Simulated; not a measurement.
**Collinear magnetic orders of LaCo2P2**

Wanted: the moments of LaCo2P2 and the energy of each order that was tried.

Program: an electronic-structure code. Level of theory: PBE; plane-wave spin-polarised DFT, collinear, PAW, self-consistent single point; PAW set soft_1. Results are calculated unless marked as measured.

Experimental background.

“Co-existence of short- and long-range magnetic order in LaCo2P2” (2021, arxiv:2107.02560) quotes from earlier work for LaCo2P2, tetragonal ThCr2Si2-type (polycrystalline, earlier study): moment (ordered moment per Co, perpendicular to [001]) 0.44 ± 0.03 μB [Literature value from an earlier neutron study; in-plane direction not resolved by powder …].

Report form: the programs' logs are mostly left out.

In doubt: warnings of the run leave room for a lower electronic state (step 3), so energies may not be the lowest and differences between runs may mislead; couplings from runs with rigid moments are approximate, which bears on exchange couplings and what follows from them.

## (1) Set-up

It takes space group I4/mmm (No. 139, tetragonal). Conventional cell: a = 3.800 Å, b = 3.800 Å, c = 11.014 Å, α = 90.00°, β = 90.00°, γ = 90.00°. Nearest to La lie 8 P at 3.15 Å and 8 Co at 3.35 Å. Co has 4 P at 2.20 Å and 4 Co at 2.69 Å and 4 La at 3.35 Å nearest. P has 4 Co at 2.20 Å and 4 La at 3.15 Å nearest. Farther neighbours are not listed.

## (2) Run 1 (ferro ++)

The first start has every moment pointing the same way.

Contents of input.yaml:

```yaml
crystal:
  lattice:
    - [-1.9001893235, 1.9001893235, 5.5070500327]
    - [1.9001893235, -1.9001893235, 5.5070500327]
    - [1.9001893235, 1.9001893235, -5.5070500327]
  atoms:
    - { symbol: La, position: [0.0, 0.0, 0.0] }
    - { symbol: Co, position: [0.75, 0.25, 0.5], spin: 2.0 }
    - { symbol: Co, position: [0.25, 0.75, 0.5], spin: 2.0 }
    - { symbol: P, position: [0.35034909, 0.35034909, 0.0] }
    - { symbol: P, position: [0.64965091, 0.64965091, 0.0] }
magnetization:
  spin_polarized: true
kpoints:
  mp_grid: { grid: [12, 12, 12] }
hamiltonian:
  xc: pbe
  pseudopotentials: { kind: paw, paw: { folder: soft_1 } }
scf:
  occupations: { method: fermi_dirac, width: 0.05 }
  lower_state_search: "off"
checkpoint:
  write: ground.run
  compress: false
  write_wavefunctions: false
  write_every: 100000
```

Launch:

```console
$ dft run input.yaml --threads 4 --pin off --max-ram 8192MiB --backend cpu --events-out ev --progress --plain --runs-dir out
```

The job ended after 31 s (4 threads of Arm Neoverse V2, shared host; peak memory 0.83 GiB).

Site moment by atom:

```
atom  site moment (μB)
 La1             0.006
 Co2             0.505
 Co3             0.505
  P4             0.006
  P5             0.006
```

The run ends ferromagnetic, with moments up to 0.505 μB.

## (3) Start 2: antiferro +−

Opposed moments come next; the k mesh has the same density, so that energies compare.

input.yaml: that of step 2 with these lines changed.

```diff
@@ -8,3 +8,3 @@
     - { symbol: Co, position: [0.75, 0.25, 0.5], spin: 2.0 }
-    - { symbol: Co, position: [0.25, 0.75, 0.5], spin: 2.0 }
+    - { symbol: Co, position: [0.25, 0.75, 0.5], spin: -2.0 }
     - { symbol: P, position: [0.35034909, 0.35034909, 0.0] }
```

Elapsed: 74 s, on 4 threads; peak memory 0.85 GiB.

The site moment vanishes on all atoms.

The run ends non-magnetic by the rule used here (no moment over 0.15 μB; the largest is 0.000), 11.8 meV an atom above the first run in free energy.

## (4) Run 3 (antiferro q=(0,0,1/2) +−−+)

Wavevectors q are in fractions of the reciprocal vectors of the first cell as typed.

The cell is doubled to 10 atoms to hold this order.

input.yaml, the sections that differ from step 3:

```yaml
crystal:
  lattice:
    - [-1.9001893235, 1.9001893235, 5.5070500327]
    - [1.9001893235, -1.9001893235, 5.5070500327]
    - [3.800378647, 3.800378647, -11.0141000654]
  atoms:
    - { symbol: La, position: [0.0, 0.0, 0.0] }
    - { symbol: La, position: [0.0, 0.0, 0.5] }
    - { symbol: Co, position: [0.75, 0.25, 0.25], spin: 2.0 }
    - { symbol: Co, position: [0.75, 0.25, 0.75], spin: -2.0 }
    - { symbol: Co, position: [0.25, 0.75, 0.25], spin: -2.0 }
    - { symbol: Co, position: [0.25, 0.75, 0.75], spin: 2.0 }
    - { symbol: P, position: [0.35034909, 0.35034909, 0.0] }
    - { symbol: P, position: [0.35034909, 0.35034909, 0.5] }
    - { symbol: P, position: [0.64965091, 0.64965091, 0.0] }
    - { symbol: P, position: [0.64965091, 0.64965091, 0.5] }
kpoints:
  mp_grid: { grid: [12, 12, 6] }
# magnetization, hamiltonian, scf, checkpoint: as in step 3
```

Wall time 68 s (4 threads); peak memory 2 GiB.

Site moment by atom:

```
atom  site moment (μB)
 La1             0.000
 La2             0.000
 Co3             0.360
 Co4            -0.360
 Co5            -0.360
 Co6             0.360
  P7             0.000
  P8             0.000
  P9             0.000
 P10             0.000
```

The run ends antiferromagnetic, with moments up to 0.360 μB, 7.98 meV an atom above the first run in free energy.

## (5) Start 4: antiferro q=(0,0,1/2) +−+−

The density is converged from the given moments; the state reached depends on that start.

The cell is doubled to 10 atoms to hold this order.

input.yaml: that of step 4 with these lines changed.

```diff
@@ -10,4 +10,4 @@
     - { symbol: Co, position: [0.75, 0.25, 0.75], spin: -2.0 }
-    - { symbol: Co, position: [0.25, 0.75, 0.25], spin: -2.0 }
-    - { symbol: Co, position: [0.25, 0.75, 0.75], spin: 2.0 }
+    - { symbol: Co, position: [0.25, 0.75, 0.25], spin: 2.0 }
+    - { symbol: Co, position: [0.25, 0.75, 0.75], spin: -2.0 }
     - { symbol: P, position: [0.35034909, 0.35034909, 0.0] }
```

Wall time 68 s (4 threads); peak memory 1.9 GiB.

The run ends antiferromagnetic, with moments up to 0.354 μB, 8.10 meV an atom above the first run in free energy.

## (6) Order 5, typed as antiferro q=(1/2,1/2,1/2) +−+−

This order needs a doubled cell of 10 atoms.

This run holds the same structure in another cell (a 6.128 → 12.255 Å, b 6.128 → 11.014 Å, c 12.255 → 3.800 Å, α 143.9 → 90.0°, β 143.9 → 71.9°, γ 52.0 → 26.0°).

input.yaml, the sections that differ from step 5:

```yaml
crystal:
  lattice:
    - [-3.800378647, 3.800378647, 11.0141000654]
    - [0.0, 0.0, 11.0141000654]
    - [0.0, 3.800378647, 0.0]
  atoms:
    - { symbol: La, position: [0.0, 0.0, 0.0] }
    - { symbol: La, position: [0.5, 0.0, 0.0] }
    - { symbol: Co, position: [0.0, 0.25, 0.5], spin: 2.0 }
    - { symbol: Co, position: [0.5, 0.25, 0.5], spin: -2.0 }
    - { symbol: Co, position: [0.5, 0.75, 0.5], spin: 2.0 }
    - { symbol: Co, position: [0.0, 0.75, 0.5], spin: -2.0 }
    - { symbol: P, position: [0.0, 0.35034909, 0.0] }
    - { symbol: P, position: [0.5, 0.35034909, 0.0] }
    - { symbol: P, position: [0.0, 0.64965091, 0.0] }
    - { symbol: P, position: [0.5, 0.64965091, 0.0] }
kpoints:
  mp_grid: { grid: [6, 12, 12] }
# magnetization, hamiltonian, scf, checkpoint: as in step 5
```

The job ended after 43 s (4 threads; peak memory 1.6 GiB).

The run ends antiferromagnetic, with moments up to 0.508 μB, 0.133 meV an atom below the first run in free energy.

## (7) Order 6, typed as antiferro q=(1/2,1/2,1/2) +−−+

The cell is doubled to 10 atoms to hold this order.

input.yaml: that of step 6 with these lines changed.

```diff
@@ -10,4 +10,4 @@
     - { symbol: Co, position: [0.5, 0.25, 0.5], spin: -2.0 }
-    - { symbol: Co, position: [0.5, 0.75, 0.5], spin: 2.0 }
-    - { symbol: Co, position: [0.0, 0.75, 0.5], spin: -2.0 }
+    - { symbol: Co, position: [0.5, 0.75, 0.5], spin: -2.0 }
+    - { symbol: Co, position: [0.0, 0.75, 0.5], spin: 2.0 }
     - { symbol: P, position: [0.0, 0.35034909, 0.0] }
```

Wall time 52 s (4 threads); peak memory 1.6 GiB; 3.4 min of CPU time.

The run ends non-magnetic by the rule used here (no moment over 0.15 μB; the largest is 0.000), 11.8 meV an atom above the first run in free energy.

## (8) Energies of the orders

Lowest of the starts tried; no proof of the ground state; «order kept» is no where a typed moment turned over or fell under 0.15 μB. Ranking, by row:

```
                   typed order        final state  order kept  energy over the lowest (meV an atom)  energy (meV a magnetic atom)  largest moment (μB)  net moment (μB a cell)  atoms
antiferro q=(1/2,1/2,1/2) +-+-  antiferromagnetic         yes                                     0                             0                0.508                       0     10
                      ferro ++      ferromagnetic         yes                                 0.133                         0.333                0.505                    1.03      5
    antiferro q=(0,0,1/2) +--+  antiferromagnetic         yes                                 8.117                         20.29                 0.36                       0     10
    antiferro q=(0,0,1/2) +-+-  antiferromagnetic         yes                                 8.232                         20.58                0.354                       0     10
                  antiferro +-       non-magnetic          no                                 11.94                         29.84                    0                       0      5
antiferro q=(1/2,1/2,1/2) +--+       non-magnetic          no                                 11.94                         29.86                    0                       0     10
```

## (9) Check by the couplings

Couplings from a run on the lowest state (rigid moments), the nearest shells, then any above a tenth of the largest J:

```
 pair  distance (Å)  mean J (meV)  range within the shell (meV)
Co–Co          2.69          5.82                             0
Co–Co          3.80        -0.203                             0
Co–Co          5.37          1.82                             0
Co–Co          5.51       -0.0451                             0
Co–Co          6.01        -0.143                             0
Co–Co          6.13      -0.00357                             0
Co–Co          6.69       0.00485                         0.083
Co–Co          7.60      -0.00412                             0
```

With E = −Σ J e·e over ordered pairs, summed pair by pair out to 9.69 Å, the orders cost (meV a magnetic atom):

```
                   typed order  self-consistent  from the couplings
antiferro q=(1/2,1/2,1/2) +-+-              0.0                 0.0
                      ferro ++              0.3                 0.3
    antiferro q=(0,0,1/2) +--+             20.3                20.4
    antiferro q=(0,0,1/2) +-+-             20.6                20.9
```

## (10) Summary of results

| Property | Result |
| --- | --- |
| lowest state found | antiferromagnetic (typed antiferro q=(1/2,1/2,1/2) +−+−) |
| largest site moment in that state | 0.508 μB |
| net moment a cell in that state | 0 μB |
| next state | ferromagnetic, 0.333 meV a magnetic atom higher |

Of the runs that finished, the antiferromagnetic state from the start «antiferro q=(1/2,1/2,1/2) +−+−» lies lowest, with moments up to 0.508 μB, 0.33 meV a magnetic atom below the next, a ferromagnetic state. The two lowest states lie so close that the mesh, the functional or spin–orbit coupling could swap them. 2 of 6 starts lost or turned typed moments, so their energies belong to the state reached, not the one typed. The couplings rank the orders as the self-consistent runs do; the largest miss is 0.308 meV, on an order at 20.6 meV. These are free energies at a smearing of 0.05 eV; extrapolated to zero width the step to the next state is 0.922 meV a magnetic atom.

To bear in mind: Only free energies at a smearing of 0.05 eV are compared; with states at the Fermi level the differences shift at zero width. Only 5 distinct end states were reached, which is no proof of the ground state: further patterns and wavevectors are not in the ranking. Computed site moments are spin alone, inside a sphere; measured ones hold the orbital part as well. The cell is a computed entry of a database, at its computed volume; whether it is the phase that this substance takes at low temperature was not checked, so the results belong to this structure alone. The program's own search for lower states was off in the run that this rests on.

Computed beside measured:

| quantity | measured | PBE |
| --- | --- | --- |
| moment (Co) (μB) | 0.44 | 0.51 (+15.4 %) |

Measured values from arxiv:2107.02560 (2021).

**Verdict.** The moment is off by +15.4 %. No cell relaxation is part of this session.

[Logs and program files are shortened in this print: banners, set-up blocks, solver, clock and traceback lines can be left out without a mark of their own.]

[Logs are printed without paths, hosts, clocks, repeated set-up lines and the standing remarks that a program may print on its own settings, such as how far it seeks lower states.]

[Hosts, paths, dates, database ids (printed as entryN), source tags and the programs' standing remarks are cut or masked in the printed files.]

[Where a cell is said to come from a database of computed structures, the database is the Materials Project.]
